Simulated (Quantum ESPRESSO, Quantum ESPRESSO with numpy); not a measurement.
# CdF2: electron mobility, acoustic against temperature, fitted and tested on a withheld row

System: CdF2, 1 Cd and 2 F in the cell, space group Fm-3m. Cell as run: a = 3.753, b = 3.753, c = 3.753 Å, angles 60.0, 60.0, 60.0°, 3 atoms. From the study “CdF2: polar coupling, polarons and model mobilities”.

Method: DFT LDA, scalar-relativistic, plane waves, GBRV ultrasoft pseudopotentials (Quantum ESPRESSO 7.5). Settings shared by all rows: cutoff 45 Ry, fixed occupations. The relaxation-time mobilities include in-scattering, computed again from the inputs after a first pass without it. The continuum model cannot tell whether a carrier traps itself on a few atoms, as holes do in many halides and oxides. Two models stand side by side: the polaron model dresses the carrier and counts polar modes alone, while the relaxation-time model keeps the bare mass and adds acoustic and impurity scattering, so their mobilities need not agree. Hellwarth's formula also reads low where kT is well under the phonon energy, by about 3kT/2ħω. These are closed-form models on parabolic, isotropic bands, good for trends.

Models at n = N_ionised = 1e16 cm^-3; no intervalley or optical deformation scattering.

Computed values, one withheld:

| temperature (K) | electron mobility, acoustic (cm²/Vs) |
| --- | --- |
| 100 | 32900 |
| 150 | 17900 |
| 200 | 11600 |
| 300 | 6330 |
| 400 | 4120 |
| 500 | ? |
| 700 | 1780 |

**Question.** What electron mobility, acoustic should the row at temperature = 500 K hold? Fit a suitable law to the other rows.

**Law.** Phonon-limited mobilities often follow a power of the temperature over a limited range, a straight line of ln μ against ln T. Only rows from 200 K up are used. In symbols, ln μ = c0 + c1 ln T, with electron mobility, acoustic in cm²/Vs.

**Fit.** Least squares on 4 rows: the means are 5.88617 for ln T and 8.47997 for ln μ; the sums about the means are Sxx = 0.832076 and Sxy = -1.2449. So c1 = Sxy/Sxx = -1.4961 and c0 = 8.47997 − c1 × 5.88617 = 17.287.

| temperature (K) | ln T | ln μ | computed | fit | computed − fit |
| --- | --- | --- | --- | --- | --- |
| 200 | 5.2983 | 9.3588 | 11600 | 11616.9 | -16.9 |
| 300 | 5.7038 | 8.7531 | 6330 | 6333.1 | -3.1 |
| 400 | 5.9915 | 8.3236 | 4120 | 4118.0 | 2.0 |
| 700 | 6.5511 | 7.4844 | 1780 | 1782.7 | -2.7 |

The exponent is c1 = -1.5, so μ goes as T^-1.5 over this range. This recovers the T^(−3/2) law that the deformation-potential formula has built in.

**Prediction.** At temperature = 500 K, ln T = 6.2146, the fit gives ln μ = 7.9893, so the law predicts 2949.3 cm²/Vs. The computed value is 2940 cm²/Vs, 9.3 below the prediction (0.3 % of it). The row lies between fitted rows, so this is an interpolation.

Measured cost of this study's runs, whether or not they are used above (LDA, CdF2, 3 atoms, cutoff 45 Ry), on shared hosts:

| program | run | k-mesh | dense mesh | hardware | runs | wall time |
| --- | --- | --- | --- | --- | --- | --- |
| Quantum ESPRESSO's pw.x | SCF | 6×6×6 | – | 4 MPI ranks of Arm Neoverse V1 | 6 | 2.3 to 3.7 s each |
| Quantum ESPRESSO's pw.x | cell relaxation | 6×6×6 | – | 4 MPI ranks of Arm Neoverse V1 | 1 | 9.8 s |
| Quantum ESPRESSO's pw.x | states at fixed density | 18×18×18 | 18×18×18 | 4 MPI ranks of Arm Neoverse V1 | 1 | 19 s |
| Quantum ESPRESSO's pw.x | bands at fixed density | – | – | 4 MPI ranks of Arm Neoverse V1 | 10 | 1.1 to 15 s each |
| Quantum ESPRESSO's pw.x | relaxation of atoms | 6×6×6 | – | 4 MPI ranks of Arm Neoverse V1 | 2 | 12 to 14 s each |
| Quantum ESPRESSO's ph.x | phonons by linear response | 6×6×6 | – | 4 MPI ranks of Arm Neoverse V1 | 1 | 41 s |
| Quantum ESPRESSO's dynmat.x | zone-centre modes, IR and Raman | 6×6×6 | – | 1 thread of Arm Neoverse V1 | 2 | 0.45 s each |

Each time is that of one step. Some steps read the files of earlier runs, which need not all be listed here.

[Hosts, paths, dates, database ids (printed as entryN), source tags and the programs' standing remarks are cut or masked in the printed files.]
